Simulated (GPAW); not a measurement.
# Se K-edge XANES of MgSe (Fm-3m), part 2 of 3

How does the Se K edge of MgSe (Fm-3m) move when the bonds are compressed or stretched?

GPAW 26.7.0; X-ray absorption from dipole matrix elements to empty bands, plane-wave PAW revPBE.

So far. Step 2 (The field without a hole): The mesh shows a gap of 1.94 eV, so the hole is first treated in a charged cell, without the excited electron.

The database entry behind the starting cell differs from later determinations by our own check (0.1 to 0.3 % short, probably kX units), so it need not match the best structure at ambient conditions.

## (4) Spectrum with FCH, Se atom 1

The holes are 5.5 Å apart. In GPAW the data set carries the hole's charge, so charge=0 means a charged cell and charge=-1 a neutral one. The excited electron is left out and a uniform background balances the charge. After the field has converged, empty bands are computed with the density fixed and the dipole matrix elements are summed.

The absorber has 6 Mg at 2.73 Å (octahedral, site symmetry m-3m).

File xas.py:

```python
import numpy as np
from ase import Atoms
from ase.parallel import parprint, paropen
from gpaw import GPAW, PW, FermiDirac, Mixer, MixerDif, setup_paths
from gpaw.test import gen
setup_paths.insert(0, '.')
gen('Se', name='fch1s', xcname='revPBE', corehole=(1, 0, 1), write_xml=True)
from gpaw.mpi import world
world.barrier()

atoms = Atoms('Se4Mg4',
    cell=[[0, -5.451, 0],
     [-5.451, 0, 0],
     [0, 0, -5.451]],
    scaled_positions=[[0.5, 0.5, 0.5],
     [0, 0.5, 0],
     [0.5, 0, 0],
     [0, 0, 0.5],
     [0, 0, 0],
     [0.5, 0, 0.5],
     [0, 0.5, 0.5],
     [0.5, 0.5, 0]],
    pbc=True)
atoms.calc = calc = GPAW(legacy_gpaw=True, mode=PW(430), xc='revPBE', setups={0: 'fch1s'},
    kpts={'size': (4, 4, 4), 'gamma': True}, occupations=FermiDirac(0.02),
    charge=0, mixer=Mixer(0.1, 5, 50), maxiter=150,
    convergence={'density': 0.0001}, txt='scf.txt')
energy = atoms.get_potential_energy() + calc.get_reference_energy()
ef = calc.get_fermi_level()
out = dict(energy=energy, fermi=ef, forces=atoms.get_forces().tolist())
parprint(f'all-electron energy {energy:.4f} eV, Fermi level {ef:.4f} eV')
ev = np.array([[calc.get_eigenvalues(k, s) for k in range(len(calc.get_ibz_k_points()))] for s in range(calc.get_number_of_spins())])
out['homo'], out['lumo'], out['counts'] = ev[ev < ef].max(), ev[ev > ef].min(), sorted(set((ev < ef).sum((0, 2)).tolist()))
out['filled'] = (ev[:, 0] < ef).sum(1).tolist()

from ase.units import Ha
from gpaw.xas import dipole_matrix_elements
nb = int(calc.get_number_of_electrons() / 2) + 99
top, nb = nb, nb + 8 + nb // 12
nscf = calc.fixed_density(kpts={'size': (4, 4, 4), 'gamma': True}, nbands=nb,
    convergence={'bands': top, 'eigenstates': 1e-5}, maxiter=60, txt='nscf.txt')
cell = atoms.cell.array
ops = [cell.T @ U.T @ np.linalg.inv(cell.T) for U in nscf.wfs.kd.symmetry.op_scc]
filled = [32]  # bands filled in the ground state, by spin
E = np.arange(-6, 34, 0.1)
fwhm = np.interp(E, [4, 25], [2.33, 3.5])
Y, X, zero, highest = 0, 0, 1e9, 1e9
for spin in range(nscf.get_number_of_spins()):
    wfs = nscf.wfs
    A = dipole_matrix_elements(wfs.setups[0])
    eps = np.zeros((wfs.kd.nibzkpts, nb))
    d = np.zeros((3, A.shape[1], wfs.kd.nibzkpts, nb), complex)
    for kpt in wfs.kpt_u:
        if kpt.s == spin and 0 in kpt.P_ani:
            eps[kpt.k] = kpt.eps_n * Ha
            d[:, :, kpt.k] = (kpt.weight * wfs.nspins / 2) ** 0.5 * np.inner(A, kpt.P_ani[0])
    world.sum(eps)
    world.sum(d)
    T = np.einsum('amkn,bmkn->abkn', d, d.conj()).real
    T = sum(np.einsum('ai,ijkn,bj->abkn', R, T, R) for R in ops) / len(ops)
    empty = np.ones_like(eps, bool) & (np.arange(nb) >= filled[spin])
    zero, highest = min(zero, eps[empty].min()), min(highest, eps[:, top - 1].min())
    lines = [(eps, T, empty)] if spin == 0 else lines + [(eps, T, empty)]
for eps, T, empty in lines:
    f = np.einsum('aakn->akn', T).reshape(3, -1)
    x = eps.ravel() - zero
    w = np.interp(x, E, fwhm) / 2.35482
    g = np.exp(-0.5 * ((E[:, None] - x) / w) ** 2) / (w * (2 * np.pi) ** 0.5)
    Y = Y + (f * empty.ravel()) @ g.T
    X = X + (f * ~empty.ravel()) @ g.T
out.update(E=E.round(2).tolist(), xas=Y.tolist(), xes=X.tolist(), zero=zero, valid=highest - zero, nk=len(eps), nb=nb)
for i in range(0, len(E), 10):
    parprint(f'{E[i]:7.2f}', *(f'{v:10.3e}' for v in Y[:, i]))
import json
with paropen('out.json', 'w') as f:
    json.dump(out, f)
```

Command:

```sh
OMP_NUM_THREADS=1 mpirun -n 2 gpaw python xas.py
```

Numbers of over 12 decimals in the logs are rounded to 6 here.

Log:

```text
Input parameters:
  convergence: {density: 0.0001}
  kpts: {gamma: True,
         size: (4, 4, 4)}
  maxiter: 150
  mixer: {backend: pulay,
          beta: 0.1,
          method: separate,
          nmaxold: 5,
          weight: 50}
  mode: {ecut: 430.0,
         name: pw}
  occupations: {fixmagmom: False,
                name: fermi-dirac,
                width: 0.02}
  setups: {0: fch1s}
  xc: revPBE

Initialize ...

[... PAW data sets ...]

Reference energy: -273535.731786  # eV

Spin-paired calculation

[... convergence settings ...]
Symmetries present (total): 48
  [... symmetry matrices ...]

64 k-points: 4 x 4 x 4 Monkhorst-Pack grid + [1/8,1/8,1/8]
10 k-points in the irreducible part of the Brillouin zone
       k-points in crystal coordinates                weights
   0:     0.00000000    0.00000000    0.00000000          1/64
   1:     0.25000000    0.00000000    0.00000000          6/64
   2:     0.25000000    0.25000000    0.00000000         12/64
   3:     0.25000000    0.25000000    0.25000000          8/64
   4:     0.50000000    0.00000000    0.00000000          3/64
   5:     0.50000000    0.25000000    0.00000000         12/64
   6:     0.50000000    0.25000000    0.25000000         12/64
   7:     0.50000000    0.50000000    0.00000000          3/64
   8:     0.50000000    0.50000000    0.25000000          6/64
   9:     0.50000000    0.50000000    0.50000000          1/64

Wave functions: Plane wave expansion
  Cutoff energy: 430.000 eV
  Number of coefficients (min, max): 3234, 3328
  Pulay-stress correction: 0.000000 eV/Ang^3 (de/decut=0.000000)
  Using FFTW library
  Wavefunction extrapolation:
    Improved wavefunction reuse through dual PAW basis

Occupation numbers: Fermi-Dirac:
  width: 0.0200  # eV

Eigensolver
   Davidson(niter=2)

Densities:
  Coarse grid: 27*27*27 grid
  Fine grid: 54*54*54 grid
  Total Charge: 1.000000

Density mixing:
  Method: separate
  Backend: pulay
  Linear mixing parameter: 0.1
  old densities: 5
  Width of damping distribution: 1.1
  Damping of long wavelength oscillations: 50

[... Hamiltonian set-up ...]
Number of atoms: 8
Number of atomic orbitals: 48
Number of bands in calculation: 43
Number of valence electrons: 64
Bands to converge: occupied

... initialized

Initializing position-dependent things.

Density initialized from atomic densities
Creating initial wave functions:
  43 bands from LCAO basis set

         Se     Mg
       Mg     Se

         Mg     Se
       Se     Mg

Atomic positions and initial magnetic moments

Positions:
   0 Se    -2.725500   -2.725500   -2.725500    ( 0.0000,  0.0000,  0.0000)
   1 Se    -2.725500    0.000000    0.000000    ( 0.0000,  0.0000,  0.0000)
   2 Se     0.000000   -2.725500    0.000000    ( 0.0000,  0.0000,  0.0000)
   3 Se     0.000000    0.000000   -2.725500    ( 0.0000,  0.0000,  0.0000)
   4 Mg     0.000000    0.000000    0.000000    ( 0.0000,  0.0000,  0.0000)
   5 Mg     0.000000   -2.725500   -2.725500    ( 0.0000,  0.0000,  0.0000)
   6 Mg    -2.725500    0.000000   -2.725500    ( 0.0000,  0.0000,  0.0000)
   7 Mg    -2.725500   -2.725500    0.000000    ( 0.0000,  0.0000,  0.0000)

Unit cell:
           periodic     x           y           z      points  spacing
  1. axis:    yes    0.000000   -5.451000    0.000000    27     0.2019
  2. axis:    yes   -5.451000    0.000000    0.000000    27     0.2019
  3. axis:    yes    0.000000    0.000000   -5.451000    27     0.2019

  Lengths:   5.451000   5.451000   5.451000
  Angles:   90.000000  90.000000  90.000000

Effective grid spacing dv^(1/3) = 0.2019

iter:   1   -45.889265
iter:   2   -45.545409   -0.62  -1.22
iter:   3   -44.826573   -1.05  -1.28
iter:   4   -44.839630   -1.58  -1.58
iter:   5   -44.877483   -1.69  -1.72
iter:   6   -44.877899   -2.28  -2.40
iter:   7   -44.872634c  -3.67  -2.48
iter:   8   -44.872232c  -4.43  -2.92
iter:   9   -44.872112c  -4.73  -3.07
iter:  10   -44.872089c  -5.37  -3.61
iter:  11   -44.872084c  -6.53  -3.77
iter:  12   -44.872093c  -6.52  -3.82
iter:  13   -44.872088c  -7.34  -3.93
iter:  14   -44.872089c  -6.84  -4.01c
iter:  15   -44.872089c  -7.83c -4.52c

Converged after 15 iterations.

Dipole moment: (-0.000000, -0.000000, -0.000000) |e|*Ang

Energy contributions relative to reference atoms: (reference = -273535.731786)

Kinetic:        +30.538213
Potential:      -41.369793
External:        +0.000000
XC:             -33.701163
Entropy (-ST):   -0.000000
Local:           -0.339346
SIC:             +0.000000
--------------------------
Free energy:    -44.872089
Extrapolated:   -44.872089

Showing only first 2 kpts
 Kpt  Band  Eigenvalues  Occupancy
  0    30      5.00790    2.00000
  0    31      5.00790    2.00000
  0    32      6.99085    0.00000
  0    33      6.99085    0.00000

  1    30      4.71450    2.00000
  1    31      4.71450    2.00000
  1    32      7.64250    0.00000
[...]
Fermi level: 5.84072

Gap: 1.983 eV
Transition (v -> c):
  (s=0, k=0, n=31, [0.00, 0.00, 0.00]) -> (s=0, k=0, n=32, [0.00, 0.00, 0.00])
No difference between direct/indirect transitions

Forces in eV/Ang:
  0 Se    0.00000    0.00000    0.00000
  1 Se   -0.00000   -0.00000    0.00000
  2 Se   -0.00000   -0.00000   -0.00000
  3 Se    0.00000    0.00000   -0.00000
  4 Mg    0.00000    0.00000    0.00000
  5 Mg   -0.00000    0.00000    0.00000
  6 Mg    0.00000   -0.00000    0.00000
  7 Mg    0.00000    0.00000   -0.00000
Scalar-relativistic atomic revPBE calculation for Se (Selenium, Z=34)
Core hole in 1s state (1s occupation: 1.0)
600 radial gridpoints.
|------------------------------------------------|
|------------------------------------------------|
[... the atom generator's iteration count ...]

Energy contributions:
-------------------------
Kinetic:    +1995.481574
XC:           -77.482639
Potential:  -3880.559657
-------------------------
Total:      -1962.560722

state      eigenvalue         ekin         rmax
-----------------------------------------------
1s^1.0 :  -474.677942   596.411018        0.029
2s^2.0 :   -62.893961   119.786899        0.161
2p^6.0 :   -56.458666   117.817713        0.128
3s^2.0 :    -8.982518    28.659067        0.489
3p^6.0 :    -6.776275    26.373243        0.482
3d^10.0:    -2.886747    21.574641        0.430
4s^2.0 :    -1.097571     4.389186        1.424
4p^4.0 :    -0.642289     3.127028        1.630
-----------------------------------------------
(units: Bohr and Hartree)

Generating PAW setup
Kinetic energy of the core from tauc = 1996.649914
Cutoffs:
rc(s)=1.600
rc(p)=1.900
rc(d)=1.600
rc(vbar)=1.440
rc(comp)=1.600
rc(nct)=1.900

Kinetic energy of the core states: 1974.195091
Charge: 1.0
Core electrons: 27.0
Valence electrons: 6.0
Pseudo-core charge: 0.682407
Shape function alpha=3.906
Pseudo-electron charge 7.106942
state    eigenvalue         norm
--------------------------------
4s(2) :    -1.097571     1.139353
*s    :    -0.097571
4p(4) :    -0.642289     1.036457
*p    :     0.357711
*d    :     0.000000
--------------------------------

Diagonalizing with gridspacing h=0.050

state   all-electron     PAW
-------------------------------
4s:      -1.097571    -1.098211
4p:      -0.642289    -0.642865
*d:                   -0.134155
*f:                   -0.020051
-------------------------------
all-electron energy -273580.6039 eV, Fermi level 5.8407 eV
[...]
31.00  8.058e-08  8.058e-08  8.058e-08
  32.00  7.845e-08  7.845e-08  7.845e-08
  33.00  8.278e-08  8.278e-08  8.278e-08
```

It took 62 s on 2 MPI ranks of Arm Neoverse V2, shared host; peak memory 0.3 GiB.

The Se K spectrum, Se atom 1, full core hole (charged cell) (energy from the lowest empty level; intensity scaled to a mean of 1 over the first 20 eV):

| E (eV) | intensity |
| --- | --- |
| -2.0 | 0.00 |
| -1.4 | 0.00 |
| -0.8 | 0.02 |
| -0.2 | 0.05 |
| 0.4 | 0.14 |
| 1.0 | 0.27 |
| 1.6 | 0.46 |
| 2.2 | 0.66 |
| 2.8 | 0.84 |
| 3.4 | 0.99 |
| 4.0 | 1.15 |
| 4.6 | 1.33 |
| 5.2 | 1.52 |
| 5.8 | 1.69 |
| 6.4 | 1.79 |
| 7.0 | 1.77 |
| 7.6 | 1.63 |
| 8.2 | 1.42 |
| 8.8 | 1.20 |
| 9.4 | 1.03 |
| 10.0 | 0.89 |
| 10.6 | 0.79 |
| 11.2 | 0.71 |
| 11.8 | 0.66 |
| 12.4 | 0.65 |
| 13.0 | 0.68 |
| 13.6 | 0.77 |
| 14.2 | 0.90 |
| 14.8 | 1.05 |
| 15.4 | 1.14 |
| 16.0 | 1.16 |
| 16.6 | 1.12 |
| 17.2 | 1.05 |
| 17.8 | 0.98 |
| 18.4 | 0.92 |
| 19.0 | 0.86 |
| 19.6 | 0.79 |
| 20.2 | 0.75 |
| 20.8 | 0.73 |
| 21.4 | 0.73 |
| 22.0 | 0.74 |
| 22.6 | 0.74 |
| 23.2 | 0.73 |
| 23.8 | 0.72 |
| 24.4 | 0.73 |
| 25.0 | 0.75 |
| 25.6 | 0.78 |
| 26.2 | 0.80 |
| 26.8 | 0.82 |
| 27.4 | 0.84 |
| 28.0 | 0.86 |
| 28.6 | 0.88 |
| 29.2 | 0.91 |

Main maxima below 28 eV (height): 6.6 eV (1.79) and 15.8 eV (1.17). A K edge sees empty p states on the absorber.

The energy difference (zero at 12694 eV) isn't read as a photon energy: for so heavy an absorber the terms left out (the hole's spin, the functional's error) amount to tens of eV or more.

## (5) Reference energy of the supercell

The cell changes for the next run, so it gets a reference energy of its own.

The cell differs from the one that the last finished run ended in (a 5.451 → 5.282 Å, b 5.451 → 5.282 Å, c 5.451 → 5.282 Å).

File scf.py:

```python
import numpy as np
from ase import Atoms
from ase.parallel import parprint, paropen
from gpaw import GPAW, PW, FermiDirac, Mixer, MixerDif, setup_paths
from gpaw.test import gen
setup_paths.insert(0, '.')
gen('Se', name='nch1s', xcname='revPBE', corehole=(1, 0, 0), write_xml=True)
from gpaw.mpi import world
world.barrier()

atoms = Atoms('Se4Mg4',
    cell=[[0, -5.28230304, 0],
     [-5.28230304, 0, 0],
     [0, 0, -5.28230304]],
    scaled_positions=[[0.5, 0.5, 0.5],
     [0, 0.5, 0],
     [0.5, 0, 0],
     [0, 0, 0.5],
     [0, 0, 0],
     [0.5, 0, 0.5],
     [0, 0.5, 0.5],
     [0.5, 0.5, 0]],
    pbc=True)
atoms.calc = calc = GPAW(legacy_gpaw=True, mode=PW(430), xc='revPBE', setups={0: 'nch1s'},
    kpts={'size': (4, 4, 4), 'gamma': True}, occupations=FermiDirac(0.02),
    charge=0, mixer=Mixer(0.1, 5, 50), maxiter=150,
    convergence={'density': 0.0001}, txt='scf.txt')
energy = atoms.get_potential_energy() + calc.get_reference_energy()
ef = calc.get_fermi_level()
out = dict(energy=energy, fermi=ef, forces=atoms.get_forces().tolist())
parprint(f'all-electron energy {energy:.4f} eV, Fermi level {ef:.4f} eV')
ev = np.array([[calc.get_eigenvalues(k, s) for k in range(len(calc.get_ibz_k_points()))] for s in range(calc.get_number_of_spins())])
out['homo'], out['lumo'], out['counts'] = ev[ev < ef].max(), ev[ev > ef].min(), sorted(set((ev < ef).sum((0, 2)).tolist()))
out['filled'] = (ev[:, 0] < ef).sum(1).tolist()
import json
with paropen('out.json', 'w') as f:
    json.dump(out, f)
```

Command:

```sh
OMP_NUM_THREADS=1 mpirun -n 2 gpaw python scf.py
```

Log:

```text
Input parameters:
  convergence: {density: 0.0001}
  kpts: {gamma: True,
         size: (4, 4, 4)}
  maxiter: 150
  mixer: {backend: pulay,
          beta: 0.1,
          method: separate,
          nmaxold: 5,
          weight: 50}
  mode: {ecut: 430.0,
         name: pw}
  occupations: {fixmagmom: False,
                name: fermi-dirac,
                width: 0.02}
  setups: {0: nch1s}
  xc: revPBE

Initialize ...

[...]
4s(2) :    -0.632740     1.089437
*s    :     0.367260
4p(4) :    -0.237876     1.026974
*p    :     0.762124
*d    :     0.000000
--------------------------------

Diagonalizing with gridspacing h=0.050

state   all-electron     PAW
-------------------------------
4s:      -0.632740    -0.633239
4p:      -0.237876    -0.238247
*d:                    0.036915
*f:                    0.071179
-------------------------------
all-electron energy -286267.4245 eV, Fermi level 6.7759 eV
[key lines of the parts left out:]
Converged after 16 iterations.
Dipole moment: (-0.000000, -0.000000, -0.000000) |e|*Ang
Free energy:    -27.562436
Fermi level: 6.77586
```

Wall time 18 s (2 MPI ranks); peak memory 0.22 GiB.

Reference energy: -286267.425 eV with the cores included.

## (6) Spectrum with FCH, Se atom 1

Shorter bonds are expected to push antibonding states and scattering resonances up, and longer ones down; the cell is scaled to test that.

Changed against the first core-hole run: volume scale from 1 to 0.91.

xas.py, as its differences from that of step 4:

```diff
@@ -11,5 +11,5 @@
 atoms = Atoms('Se4Mg4',
-    cell=[[0, -5.451, 0],
-     [-5.451, 0, 0],
-     [0, 0, -5.451]],
+    cell=[[0, -5.28230304, 0],
+     [-5.28230304, 0, 0],
+     [0, 0, -5.28230304]],
     scaled_positions=[[0.5, 0.5, 0.5],
@@ -37,3 +37,3 @@
 from gpaw.xas import dipole_matrix_elements
-nb = int(calc.get_number_of_electrons() / 2) + 99
+nb = int(calc.get_number_of_electrons() / 2) + 91
 top, nb = nb, nb + 8 + nb // 12
```

Command:

```sh
OMP_NUM_THREADS=1 mpirun -n 2 gpaw python xas.py
```

Log:

```text
Input parameters:
  convergence: {density: 0.0001}
  kpts: {gamma: True,
         size: (4, 4, 4)}
  maxiter: 150
  mixer: {backend: pulay,
          beta: 0.1,
          method: separate,
          nmaxold: 5,
          weight: 50}
  mode: {ecut: 430.0,
         name: pw}
  occupations: {fixmagmom: False,
                name: fermi-dirac,
                width: 0.02}
  setups: {0: fch1s}
  xc: revPBE

Initialize ...

[...]
*p    :     0.357711
*d    :     0.000000
--------------------------------

Diagonalizing with gridspacing h=0.050

state   all-electron     PAW
-------------------------------
4s:      -1.097571    -1.098211
4p:      -0.642289    -0.642865
*d:                   -0.134155
*f:                   -0.020051
-------------------------------
all-electron energy -273580.8248 eV, Fermi level 6.9079 eV
[...]
32.00  8.184e-08  8.184e-08  8.184e-08
  33.00  7.715e-08  7.715e-08  7.715e-08
[key lines of the parts left out:]
Converged after 14 iterations.
Dipole moment: (-0.000000, -0.000000, -0.000000) |e|*Ang
Free energy:    -45.093001
Fermi level: 6.90786
```

The job ended after 52 s (2 MPI ranks; peak memory 0.29 GiB).

| E (eV) | first run | this run |
| --- | --- | --- |
| -2.0 | 0.00 | 0.00 |
| -1.0 | 0.01 | 0.01 |
| 0.0 | 0.08 | 0.05 |
| 1.0 | 0.27 | 0.22 |
| 2.0 | 0.59 | 0.55 |
| 3.0 | 0.89 | 0.85 |
| 4.0 | 1.15 | 1.04 |
| 5.0 | 1.46 | 1.28 |
| 6.0 | 1.73 | 1.52 |
| 7.0 | 1.77 | 1.67 |
| 8.0 | 1.49 | 1.62 |
| 9.0 | 1.14 | 1.34 |
| 10.0 | 0.89 | 1.12 |
| 11.0 | 0.73 | 0.93 |
| 12.0 | 0.65 | 0.75 |
| 13.0 | 0.68 | 0.66 |
| 14.0 | 0.86 | 0.71 |
| 15.0 | 1.09 | 0.89 |
| 16.0 | 1.16 | 1.10 |
| 17.0 | 1.07 | 1.14 |
| 18.0 | 0.96 | 1.06 |
| 19.0 | 0.86 | 0.97 |
| 20.0 | 0.76 | 0.87 |
| 21.0 | 0.73 | 0.76 |
| 22.0 | 0.74 | 0.71 |
| 23.0 | 0.73 | 0.72 |
| 24.0 | 0.72 | 0.71 |
| 25.0 | 0.75 | 0.68 |
| 26.0 | 0.80 | 0.69 |
| 27.0 | 0.83 | 0.74 |
| 28.0 | 0.86 | 0.79 |
| 29.0 | 0.90 | 0.83 |

Against the first run the r.m.s. difference is 12 %. The highest intensity below 24 eV goes from 6.6 eV (1.79) to 7.4 eV (1.69).

The photon energy of the zero moves by +0.26 eV.

## (7) Supercell without a hole, the energy reference

The cell and mesh change for the next run, so it gets a reference energy of its own.

The cell differs from the one that the last finished run ended in (a 5.282 → 5.558 Å, b 5.282 → 5.558 Å, c 5.282 → 5.558 Å).

scf.py, as its differences from that of step 5:

```diff
@@ -11,5 +11,5 @@
 atoms = Atoms('Se4Mg4',
-    cell=[[0, -5.28230304, 0],
-     [-5.28230304, 0, 0],
-     [0, 0, -5.28230304]],
+    cell=[[0, -5.5579095, 0],
+     [-5.5579095, 0, 0],
+     [0, 0, -5.5579095]],
     scaled_positions=[[0.5, 0.5, 0.5],
@@ -24,3 +24,3 @@
 atoms.calc = calc = GPAW(legacy_gpaw=True, mode=PW(430), xc='revPBE', setups={0: 'nch1s'},
-    kpts={'size': (4, 4, 4), 'gamma': True}, occupations=FermiDirac(0.02),
+    kpts={'size': (3, 3, 3), 'gamma': True}, occupations=FermiDirac(0.02),
     charge=0, mixer=Mixer(0.1, 5, 50), maxiter=150,
```

Command:

```sh
OMP_NUM_THREADS=1 mpirun -n 2 gpaw python scf.py
```

Log:

```text
Input parameters:
  convergence: {density: 0.0001}
  kpts: {gamma: True,
         size: (3, 3, 3)}
  maxiter: 150
  mixer: {backend: pulay,
          beta: 0.1,
          method: separate,
          nmaxold: 5,
          weight: 50}
  mode: {ecut: 430.0,
         name: pw}
  occupations: {fixmagmom: False,
                name: fermi-dirac,
                width: 0.02}
  setups: {0: nch1s}
  xc: revPBE

Initialize ...

[...]
4s(2) :    -0.632740     1.089437
*s    :     0.367260
4p(4) :    -0.237876     1.026974
*p    :     0.762124
*d    :     0.000000
--------------------------------

Diagonalizing with gridspacing h=0.050

state   all-electron     PAW
-------------------------------
4s:      -0.632740    -0.633239
4p:      -0.237876    -0.238247
*d:                    0.036915
*f:                    0.071179
-------------------------------
all-electron energy -286268.1590 eV, Fermi level 5.0740 eV
[key lines of the parts left out:]
Converged after 13 iterations.
Dipole moment: (0.000000, 0.000000, 0.000000) |e|*Ang
Free energy:    -28.296953
Fermi level: 5.07396
```

Elapsed: 8.8 s, on 2 MPI ranks; peak memory 0.21 GiB.

Reference energy: -286268.159 eV with the cores included.

[end of part 2 of 3]

[Banner, clock and machine lines of the logs are left out without a mark of their own.]

[Logs are printed without paths, hosts, clocks, repeated set-up lines and the standing remarks that a program may print on its own settings, such as how far it seeks lower states.]

[Hosts, paths, dates, database ids (printed as entryN), source tags and the programs' standing remarks are cut or masked in the printed files.]

[Lists of maxima count a maximum above −3 eV only where it reaches 4 % of the highest in the window and stands out from its surroundings by 2 % of it (1.5 % where it reaches 55 %); shoulders and weaker maxima are passed over, and of the rest the first, up to two pre-edge ones and the few strongest are named.]
